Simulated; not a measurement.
**Monolayer T-PtS2, strain -4 %: surface electronic structure**

Aim: the bands that angle-resolved photoemission would see on monolayer T-PtS2, strain -4 %, and the vacuum level. Spin–orbit coupling is left out of the bands unless a step names it.

Program: an electronic-structure code. Level of theory: DFT, PBEsol, plane-wave PAW, scalar-relativistic; PAW set soft_1. Results are calculated unless marked as measured.

### 1. Set-up

The cell holds 3 atoms: 2 S and 1 Pt. Its edges and angles: a = 3.401 Å, b = 3.401 Å, c = 17.288 Å, α = 90.0°, β = 90.0°, γ = 120.0°. It derives from PtS2. How the cell was made: sheets cut from a layered crystal; 1 sheet; biaxial strain (%): -4. Regions: L1, 1 atom (1 S); L2, 1 atom (1 Pt); L3, 1 atom (1 S). Vacuum lies along c.

### 2. Relaxation

The cut or typed positions aren't at rest, and spectra shift with geometry, so the relaxation comes first. A dispersion term is on.

File input.yaml:

```yaml
crystal:
  lattice:
    - [3.401472, 0.0, 0.0]
    - [-1.700736, 2.9457611626, 0.0]
    - [0.0, 0.0, 17.2876152]
  atoms:
    - { symbol: S, position: [0.333333333, 0.666666667, 0.566163412] }
    - { symbol: Pt, position: [0.0, 0.0, 0.5] }
    - { symbol: S, position: [0.666666667, 0.333333333, 0.433836588] }
kpoints:
  mp_grid: { grid: [6, 6, 1] }
scf:
  occupations: { method: fermi_dirac, width: 0.02 }
  n_extra_bands: 8
hamiltonian:
  xc: pbesol
  pseudopotentials: { kind: paw, paw: { folder: soft_1 }, xc_functional: pbe }
  dispersion: d3bj
output:
  forces: true
  write_potential: true
  volumetric_format: []
relax:
  f_tol: 0.03
  max_steps: 45
```

Command:

```sh
$ dft run input.yaml --threads 4 --pin off --max-ram 11264MiB --backend cpu --events-out ev --progress --plain --runs-dir out
```

Numbers of over 12 decimals in the logs are rounded to 6 here.

Log:

```text
scf.n_extra_bands = 8 over 15 filled bands (N_el = 30.0): the run solves 23 bands
Engine: dft, aarch64-unknown-linux-gnu
Pseudopotentials: kind: paw
Pseudopotential: S, paw, valence charge 6, recommended cutoff 420 eV (normal), soft_1/S.paw
Pseudopotential: Pt, paw, valence charge 18, recommended cutoff 420 eV (normal), soft_1/Pt.paw
Functional definition: PBEsol
  exchange = pbesol_x
  correlation = pbesol_c
Crystal: 3 atoms, lattice volume = 173.221 Å³
Basis set: ecut = 420 eV, 3393 PW (Γ), exchange–correlation on 48×48×240 points (8 copies of the dense FFT grid, shifted against one another)
Bands: 23, of which v1, the nominal top of the filled ones, is band 15 counted from 1 (14 counted from 0)
Symmetry: 12 space group operations
Space group: P-3m1 (ITA 164), of the structure as read, at distance tolerance 5.6e-5 Å
k-points: 7 of 36
Non-local potential: S, projectors of the file, l = 0: 2, l = 1: 2, l = 2: 1
Non-local potential: Pt, projectors of the file, l = 0: 3, l = 1: 2, l = 2: 2, l = 3: 1
PAW form: soft (Blöchl's): semilocal exchange-correlation on the pseudo side does not see the compensation charge
PAW frozen core: S, regenerated for the run's functional, and the local potential with it (the file was generated under x = pbe(κ = 0.804, μ = 0.219515), c = pbe(β = 0.066725))
PAW frozen core: Pt, regenerated for the run's functional, and the local potential with it (the file was generated under x = pbe(κ = 0.804, μ = 0.219515), c = pbe(β = 0.066725))
PAW one-centre angular grid: S, 110 points (default); XC on 64 Gauss nodes
PAW one-centre angular grid: Pt, 590 points (default); XC on 64 Gauss nodes
Initial density: superposition of atomic densities (neutral atoms: chi_scale 0, normalization atom)
Initial wavefunctions: pseudopotential atomic-orbital guess
Functional: x = pbesol(κ = 0.804, μ = 0.123457), c = pbesol(β = 0.046)
SCF iter   1: F=—  HF=-14157.947263 eV  |F-HF|=—  |Δ(HF+E_count)|=         —  Δρ=5.70e-2  dr2=6.37e0  ethr=3.10e-3  ⟨swp⟩=10.9  Hψ=1237  notcnv=0
preconditioner: auto → none  [insulator: Δε(μ)=2.155 eV  Ē_g=12.002 eV  σ=0.020 eV  W_gap=1.00  n_scr=10 (ndim 8)  ℏωp=13.2 eV  f_vac=0.662  D(μ)=0.00/eV (n_scr^D=0)  ε∞_Penn≈2.2]
SCF iter   2: F=—  HF=-14158.286428 eV  |F-HF|=—  |Δ(HF+E_count)|=   3.39e-1  Δρ=4.83e-2  dr2=7.72e0  ethr=3.10e-3  ⟨swp⟩=4.4  Hψ=511  notcnv=0  defer=14
SCF iter   3: F=—  HF=-14156.584246 eV  |F-HF|=—  |Δ(HF+E_count)|=    1.70e0  Δρ=1.37e-2  dr2=1.05e-1  ethr=3.10e-3  ⟨swp⟩=4.3  Hψ=455  notcnv=0  defer=14
SCF iter   4: F=—  HF=-14156.563873 eV  |F-HF|=—  |Δ(HF+E_count)|=   2.04e-2  Δρ=3.18e-3  dr2=1.01e-2  ethr=3.50e-4  ⟨swp⟩=2.0  Hψ=290  notcnv=0  defer=17
SCF iter   5: F=—  HF=-14156.561975 eV  |F-HF|=—  |Δ(HF+E_count)|=   1.90e-3  Δρ=6.14e-4  dr2=9.86e-4  ethr=3.37e-5  ⟨swp⟩=3.0  Hψ=297  notcnv=0  defer=17
SCF iter   6: F=—  HF=-14156.561773 eV  |F-HF|=—  |Δ(HF+E_count)|=   2.02e-4  Δρ=1.63e-4  dr2=9.04e-5  ethr=3.29e-6  ⟨swp⟩=2.3  Hψ=248  notcnv=0  defer=17
SCF iter   7: F=-14156.561751 eV  HF=-14156.561758 eV  |F-HF|=6.59e-6  |Δ(HF+E_count)|=   1.52e-5  Δρ=5.11e-5  dr2=7.65e-6  ethr=7.50e-8  ⟨swp⟩=14.0  Hψ=1418  notcnv=0
SCF 1 converged in 7 iterations: F = -14156.561751 eV  dr2 = 7.65e-6
  Residual-converged pass: ⟨swp⟩=1.0  Hψ=189  notcnv=0  max |occ|·‖R‖ = 6.8e-9 eV (tolerance 1.0e-8 eV)  dr2=7.65e-6  dr2_onsite=3.07e-7  max |Δocc| = 0.0e0
  greatest PAW one-centre occupation: 1.000 electrons in one spin orbital (limit 2), on the Pt atom at site 1 (counted from 0), in its partial waves of l = 0
relax step   1: F+E_penalty+E_count = -14156.56175137 eV  Δ(F+E_penalty+E_count) = +0.000e0 eV  max|allowed force component| = 2.485e0 eV/Å  Δτ_max = 0.0000 Å  (7 SCF iters, dr2 threshold 2.25e-5 eV, accepted)
Initial density: handed on by an earlier stage of this run
Initial wavefunctions: those handed on with the density
iter 1 solved again at ethr=1.77e-4 eV; its pass at ethr=3.10e-3 eV (dr2=5.30e-2 eV) is discarded
SCF iter   1: F=—  HF=-14156.939049 eV  |F-HF|=—  |Δ(HF+E_count)|=         —  Δρ=7.67e-3  dr2=6.45e-2  ethr=1.77e-4  ⟨swp⟩=1.4  Hψ=865  notcnv=0  defer=20
eigensolver tolerance schedule calibrated: the retry pair's looser diagonalisation under-reported the residual by θ = 0.18 (0.14/decade); ethr = c·dr2/N_el runs at the constant in force after the calibration composes with the one it found (an armed cap, an earlier calibration), c = 4.9e-2
preconditioner: auto → none  [insulator: Δε(μ)=1.912 eV  Ē_g=11.647 eV  σ=0.020 eV  W_gap=1.00  n_scr=10 (ndim 8)  ℏωp=13.2 eV  f_vac=0.651  D(μ)=0.00/eV (n_scr^D=0)  ε∞_Penn≈2.3]
SCF iter   2: F=—  HF=-14156.931587 eV  |F-HF|=—  |Δ(HF+E_count)|=   7.46e-3  Δρ=4.96e-3  dr2=5.26e-2  ethr=1.05e-4  ⟨swp⟩=3.0  Hψ=289  notcnv=0  defer=20
SCF iter   3: F=—  HF=-14156.926238 eV  |F-HF|=—  |Δ(HF+E_count)|=   5.35e-3  Δρ=3.00e-3  dr2=2.03e-2  ethr=8.58e-5  ⟨swp⟩=3.7  Hψ=378  notcnv=0  defer=20
SCF iter   4: F=—  HF=-14156.922840 eV  |F-HF|=—  |Δ(HF+E_count)|=   3.40e-3  Δρ=1.22e-3  dr2=2.51e-3  ethr=3.32e-5  ⟨swp⟩=2.9  Hψ=236  notcnv=0  defer=20
SCF iter   5: F=—  HF=-14156.922460 eV  |F-HF|=—  |Δ(HF+E_count)|=   3.80e-4  Δρ=2.32e-4  dr2=7.74e-5  ethr=4.09e-6  ⟨swp⟩=2.9  Hψ=254  notcnv=0  defer=20
SCF iter   6: F=-14156.922451 eV  HF=-14156.922452 eV  |F-HF|=8.28e-7  |Δ(HF+E_count)|=   8.38e-6  Δρ=4.13e-5  dr2=1.72e-6  ethr=1.26e-7  ⟨swp⟩=13.9  Hψ=1383  notcnv=0
SCF 2 converged in 6 iterations: F = -14156.922451 eV  dr2 = 1.72e-6
  Residual-converged pass: ⟨swp⟩=1.0  Hψ=189  notcnv=0  max |occ|·‖R‖ = 6.8e-9 eV (tolerance 1.0e-8 eV)  dr2=1.72e-6  dr2_onsite=1.31e-7  max |Δocc| = 0.0e0
relax step   2: F+E_penalty+E_count = -14156.92245110 eV  Δ(F+E_penalty+E_count) = -3.607e-1 eV  max|allowed force component| = 1.515e-1 eV/Å  Δτ_max = 0.1622 Å  (6 SCF iters, dr2 threshold 1.00e-4 eV, accepted)
SCF iter   1: F=—  HF=-14156.924172 eV  |F-HF|=—  |Δ(HF+E_count)|=         —  Δρ=5.19e-4  dr2=3.05e-4  ethr=1.13e-5  ⟨swp⟩=4.6  Hψ=512  notcnv=0  defer=20
preconditioner: auto → none  [insulator: Δε(μ)=1.980 eV  Ē_g=11.667 eV  σ=0.020 eV  W_gap=1.00  n_scr=10 (ndim 8)  ℏωp=13.2 eV  f_vac=0.654  D(μ)=0.00/eV (n_scr^D=0)  ε∞_Penn≈2.3]
SCF iter   2: F=—  HF=-14156.924084 eV  |F-HF|=—  |Δ(HF+E_count)|=   8.77e-5  Δρ=3.15e-4  dr2=2.20e-4  ethr=1.02e-6  ⟨swp⟩=2.1  Hψ=273  notcnv=0  defer=20
SCF iter   3: F=—  HF=-14156.924065 eV  |F-HF|=—  |Δ(HF+E_count)|=   1.91e-5  Δρ=2.07e-4  dr2=1.06e-4  ethr=7.35e-7  ⟨swp⟩=2.3  Hψ=204  notcnv=0  defer=20
SCF iter   4: F=—  HF=-14156.924045 eV  |F-HF|=—  |Δ(HF+E_count)|=   1.97e-5  Δρ=5.59e-5  dr2=4.18e-6  ethr=3.52e-7  ⟨swp⟩=2.7  Hψ=207  notcnv=0  defer=20
SCF iter   5: F=-14156.924045 eV  HF=-14156.924045 eV  |F-HF|=1.24e-7  |Δ(HF+E_count)|=   5.49e-7  Δρ=1.29e-5  dr2=2.02e-7  ethr=4.78e-9  ⟨swp⟩=12.6  Hψ=1177  notcnv=0
SCF 3 converged in 5 iterations: F = -14156.924045 eV  dr2 = 2.02e-7
relax step   3: F+E_penalty+E_count = -14156.92404466 eV  Δ(F+E_penalty+E_count) = -1.594e-3 eV  max|allowed force component| = 1.646e-2 eV/Å  Δτ_max = 0.0117 Å  (5 SCF iters, dr2 threshold 1.43e-6 eV, accepted)
iter 1 solved again at ethr=6.68e-10 eV; its pass at ethr=3.10e-3 eV (dr2=2.00e-7 eV) is discarded
SCF iter   1: F=—  HF=-14156.924037 eV  |F-HF|=—  |Δ(HF+E_count)|=         —  Δρ=1.29e-5  dr2=2.01e-7  ethr=6.68e-10  ⟨swp⟩=1.0  Hψ=505  notcnv=0  defer=20
preconditioner: auto → none  [insulator: Δε(μ)=1.979 eV  Ē_g=11.669 eV  σ=0.020 eV  W_gap=1.00  n_scr=10 (ndim 8)  ℏωp=13.2 eV  f_vac=0.653  D(μ)=0.00/eV (n_scr^D=0)  ε∞_Penn≈2.3]
SCF iter   2: F=—  HF=-14156.924045 eV  |F-HF|=—  |Δ(HF+E_count)|=   8.03e-6  Δρ=7.82e-6  dr2=1.09e-7  ethr=6.68e-10  ⟨swp⟩=2.6  Hψ=230  notcnv=0  defer=20
SCF iter   3: F=-14156.924045 eV  HF=-14156.924045 eV  |F-HF|=3.01e-8  |Δ(HF+E_count)|=   1.03e-8  Δρ=4.45e-6  dr2=3.89e-8  ethr=3.33e-10  ⟨swp⟩=10.9  Hψ=1024  notcnv=0
SCF 4 converged in 3 iterations: F = -14156.924045 eV  dr2 = 3.89e-8
relax step   4: F+E_penalty+E_count = -14156.92404472 eV  Δ(F+E_penalty+E_count) = -6.171e-8 eV  max|allowed force component| = 1.645e-2 eV/Å  Δτ_max = 0.0000 Å  (3 SCF iters, accepted)
NSCF: frozen V_eff on 7 k-points
the band table was solved once a step of the walk had ended and its energy, with any forces and stress, was formed, with the checks that follow a solve (1318 applications of the Hamiltonian). They found nothing against the state; the energy, forces and stress were not computed again (output.eigenvalues in the input reference)
SCF converged after 3 iterations
Free energy (F): -14156.924045 eV
Harris-Foulkes:  -14156.924045 eV  (|F-HF|=3.01e-8)
Internal energy: -14156.924045 eV  (E = F + TS)
E sigma→0 (E₀):  -14156.924045 eV
Fermi energy:    -0.080978 eV
--- Per-component energies (eV) ---
  E_band       = -657.020269
  E_kinetic    = 809.100189
  E_local      = -17581.807118  (includes V_loc(G=0)·N_el)
  E_nonlocal   = 276.048075
  E_hartree    = 8308.020884
  E_xc         = -407.584869
  E_vxc        = -436.766747  (∫ρ·V_xc dr)
  E_paw        = -10530.363303  (= ΣΔE_a)
  E_vpaw       = -339.657785  (= ΣTr[D̂ρ^β])
  E_aug_tail   = 0.001126  (compensation charges beyond the density's cutoff)
  E_ewald      = 4969.907640
  E_disp       = -0.657600  (pairwise vdW)
  E_core_change = 0.410930  (= ΣΔE_core)
  E_smearing   = -0.000000  (= −TS)
  E_closure    = -0.000000  (closes the sum)
  Σ components = -14156.924045   (vs F -14156.924045, Δ=0.00e0)
--- Forces (eV/Å), atoms counted from 1 ---
  atom   1  S     -0.00000000     0.00000000     0.01645198
  atom   2  Pt    -0.00000000    -0.00000000     0.00000000
  atom   3  S      0.00000000    -0.00000000    -0.01645198
  max |Σ_I F_I| component: 3.47e-18 eV/Å
--- Band table (eV; the first three rows and the last of 7) ---
  k-point 0: bands = [... 11 lower, -2.2047, -2.1386, -1.1618, -1.1618, 2.3155, 2.3155, 4.4204, 4.6791, ... 4 higher]
  k-point 1: bands = [... 11 lower, -2.9967, -1.6927, -1.1174, -1.0713, 1.0176, 1.9418, 5.0682, 5.3128, ... 4 higher]
  k-point 2: bands = [... 11 lower, -3.4417, -2.5298, -1.7347, -1.5848, 1.2820, 1.8944, 4.6523, 6.2835, ... 4 higher]
  k-point 6: bands = [... 11 lower, -3.8051, -3.6238, -1.7562, -1.7562, 1.1019, 1.1019, 5.6842, 7.7179, ... 4 higher]
--- Relaxed structure (4 steps of the walk, 4 accepted, 0 SCFs on fresh bases) ---
  F+E_penalty+E_count = -14156.92404472 eV   max|allowed force component| = 1.645e-2 eV/Å
  atoms:
    - { symbol: S, position: [0.333333, 0.666667, 0.574865] }
    - { symbol: Pt, position: [0, 0, 0.500000] }
    - { symbol: S, position: [0.666667, 0.333333, 0.425135] }
```

Wall time 1.8 s (4 threads of Arm Neoverse V1, shared host); peak memory 0.42 GiB; 6.1 s of CPU time.

Step by step:

```tsv
step	energy less that of the first step (eV)	largest force component (eV/Å)
1	0.0000	2.4854
2	-0.3607	0.1515
3	-0.3623	0.0165
4	-0.3623	0.0165
```

Forces are held to the 12 operations that the run works with; a distortion that breaks them can't arise in this run.

The atoms that moved most (Å):

```tsv
atom	dx	dy	dz	length
S1	0.000	0.000	0.150	0.150
S3	0.000	0.000	-0.150	0.150
```

Final coordinates:

```xyz
3
Lattice="3.4015 0.0000 0.0000 -1.7007 2.9458 0.0000 0.0000 0.0000 17.2876" Properties=species:S:1:pos:R:3
S     0.0000    1.9638    9.9380
Pt    0.0000    0.0000    8.6438
S     1.7007    0.9819    7.3496
```

A gap read on the k-mesh alone can miss the band edges.

This step gave:

- free energy: -14156.9240 eV
- Fermi energy: -0.08098 eV
- symmetry operations: 12
- gap on the k-mesh: 1.979 eV
- ionisation potential, upper face: 6.258 eV
- upper vacuum level less the lowest empty level (Kohn–Sham affinity): 4.279 eV
- ionisation potential, lower face: 6.258 eV

The relaxation ends 121 meV an atom lower, with a largest force component of 0.016 eV/Å.

### 3. Bands by layer

The main run: bands along the zone's path, the projected DOS and the planar potential.

File input.yaml:

```yaml
crystal:
  lattice:
    - [3.4014720002, 0.0, 0.0]
    - [-1.7007360001, 2.9457611624, 0.0]
    - [0.0, 0.0, 17.2876152]
  atoms:
    - { symbol: S, position: [0.3333333333, 0.6666666667, 0.5748645464] }
    - { symbol: Pt, position: [0.0, 0.0, 0.5] }
    - { symbol: S, position: [0.6666666667, 0.3333333333, 0.4251354536] }
kpoints:
  mp_grid: { grid: [12, 12, 1] }
scf:
  occupations: { method: fermi_dirac, width: 0.02 }
  n_extra_bands: 8
hamiltonian:
  xc: pbesol
  pseudopotentials: { kind: paw, paw: { folder: soft_1 }, xc_functional: pbe }
output:
  forces: true
  write_potential: true
  volumetric_format: []
  dos:
    projected: true
    de: 0.05
    e_range: [-30, 12]
    method: { smearing: { sigma: 0.12, scheme: gaussian } }
  eigenstates:
    kpoints:
      - [0.33333333, 0.33333333, 0.0]
      - [0.31666667, 0.31666667, 0.0]
      - [0.3, 0.3, 0.0]
      - [0.28333333, 0.28333333, 0.0]
      - [0.26666667, 0.26666667, 0.0]
      - [0.25, 0.25, 0.0]
      # [... 40 more points ...]
      - [0.36666667, 0.26666667, 0.0]
      - [0.35, 0.3, 0.0]
    e_range: [-8.0, 6.0]
    unfold:
      supercell_matrix: [[1, 0, 0], [0, 1, 0], [0, 0, 1]]
      layers:
        axis: 3
        edges: [0.193756, 0.396213, 0.465293, 0.534707, 0.603787, 0.806244]
```

Log:

```text
[...]
Crystal: 3 atoms, lattice volume = 173.221 Å³
Basis set: ecut = 420 eV, 3393 PW (Γ), exchange–correlation on 48×48×240 points (8 copies of the dense FFT grid, shifted against one another)
Bands: 23, of which v1, the nominal top of the filled ones, is band 15 counted from 1 (14 counted from 0)
Symmetry: 12 space group operations
[...]
k-points: 19 of 144
[...]
SCF iter   1: F=—  HF=-14157.585894 eV  |F-HF|=—  |Δ(HF+E_count)|=         —  Δρ=5.66e-2  dr2=6.45e0  ethr=3.10e-3  ⟨swp⟩=10.5  Hψ=3165  notcnv=0
[...]
SCF iter   9: F=-14156.266986 eV  HF=-14156.266986 eV  |F-HF|=1.22e-9  |Δ(HF+E_count)|=   2.20e-8  Δρ=1.23e-6  dr2=2.23e-9  ethr=3.33e-10  ⟨swp⟩=21.6  Hψ=4020  notcnv=0
SCF 1 converged in 9 iterations: F = -14156.266986 eV  dr2 = 2.23e-9
[...]
NSCF: frozen V_eff on 48 k-points
SCF converged after 9 iterations
Free energy (F): -14156.266986 eV
[...]
Internal energy: -14156.266986 eV  (E = F + TS)
E sigma→0 (E₀):  -14156.266986 eV
Fermi energy:    -0.187158 eV
[...]
--- Forces (eV/Å), atoms counted from 1 ---
  atom   1  S      0.00000000    -0.00000000     0.06033479
  atom   2  Pt     0.00000000    -0.00000000     0.00000000
  atom   3  S     -0.00000000     0.00000000    -0.06033479
  max |Σ_I F_I| component: 1.39e-17 eV/Å
--- Band table (eV; the first three rows and the last of 19) ---
  k-point 0: bands = [... 11 lower, -2.2014, -2.1371, -1.1578, -1.1578, 2.3199, 2.3199, 4.4213, 4.6804, ... 4 higher]
  k-point 1: bands = [... 11 lower, -2.4867, -1.9844, -1.1188, -1.1058, 1.8342, 2.1889, 4.6130, 4.9002, ... 4 higher]
  k-point 2: bands = [... 11 lower, -2.9929, -1.6907, -1.1142, -1.0673, 1.0214, 1.9461, 5.0685, 5.3129, ... 4 higher]
  k-point 18: bands = [... 11 lower, -3.8008, -3.6211, -1.7528, -1.7528, 1.1049, 1.1049, 5.6881, 7.7205, ... 4 higher]
```

The job ended after 3.4 s (4 threads; peak memory 0.45 GiB; 12 s of CPU time).

Numbers from this step:

```yaml
free_energy: -14156.2670 eV
fermi_energy: -0.1872 eV
gap_on_the_k_mesh: 1.743 eV
zero_of_energy: valence-band maximum
share_of_occupied_states_in_no_projected_shell: 0.0105 of the occupied states in the window
ionisation_potential_upper_face: 6.252 eV
upper_vacuum_level_less_the_lowest_empty_level_kohn_sham_affinity: 4.509 eV
ionisation_potential_lower_face: 6.252 eV
```

A(k,E), total over k along the path and E. Zero: valence-band maximum.

Ten even steps from '_' (0.0 eV⁻¹) to '@' (4.4 eV⁻¹), each cell a mean:
```
______________::**==::--++--::==++==::______----..__::--____
__________________::++******++--______----::....----..______
__________________________________________......____________
____________________________________________________________
____________________________________________________________
__________________..--**##**==::::____..----**##++::..______
__::----::::::..--==--______--::..::--::----____::------::__
**==--::::--==++--____________..--::::::____________::----**
______....__________________________________________________
____________________________________________________________
________..::----********++****++++--________________________
++------::::==++==--....::....::==**##**--____________----++
::----::------..__..==**####==..____::::--**::__..==++----::
______::--::____..----______----..____..::..++@@++::________
----**==----::--::______________..--------++%%##******==--::
==--__________________::--::..________..----____..--__::--==
++::____________******==::--++**==----::__________..--::--++
..==**##****##**..______________::::____::------------==--..
____::----==--____________________..==--..::----====----____
::==--::....==****==..______..::++**++****==----------::==--
##++======++--====**@@@@@@%%@@##------==..____________..++##
________________________________________..--::____::::--____
```
Columns: k along the path (Å⁻¹) from 0 to 2.91; rows upwards: E (eV) from -6.82 to 6.58.

[end of part 1 of 2]

[Logs are printed without paths, hosts, clocks, repeated set-up lines and the standing remarks that a program may print on its own settings, such as how far it seeks lower states.]

[Hosts, paths, dates, database ids (printed as entryN), source tags and the programs' standing remarks are cut or masked in the printed files.]

[Maps of the electrostatic potential energy from the program leave out the sawtooth potential of an applied field or a dipole correction, so their vacuum need not be flat; work functions include it.]
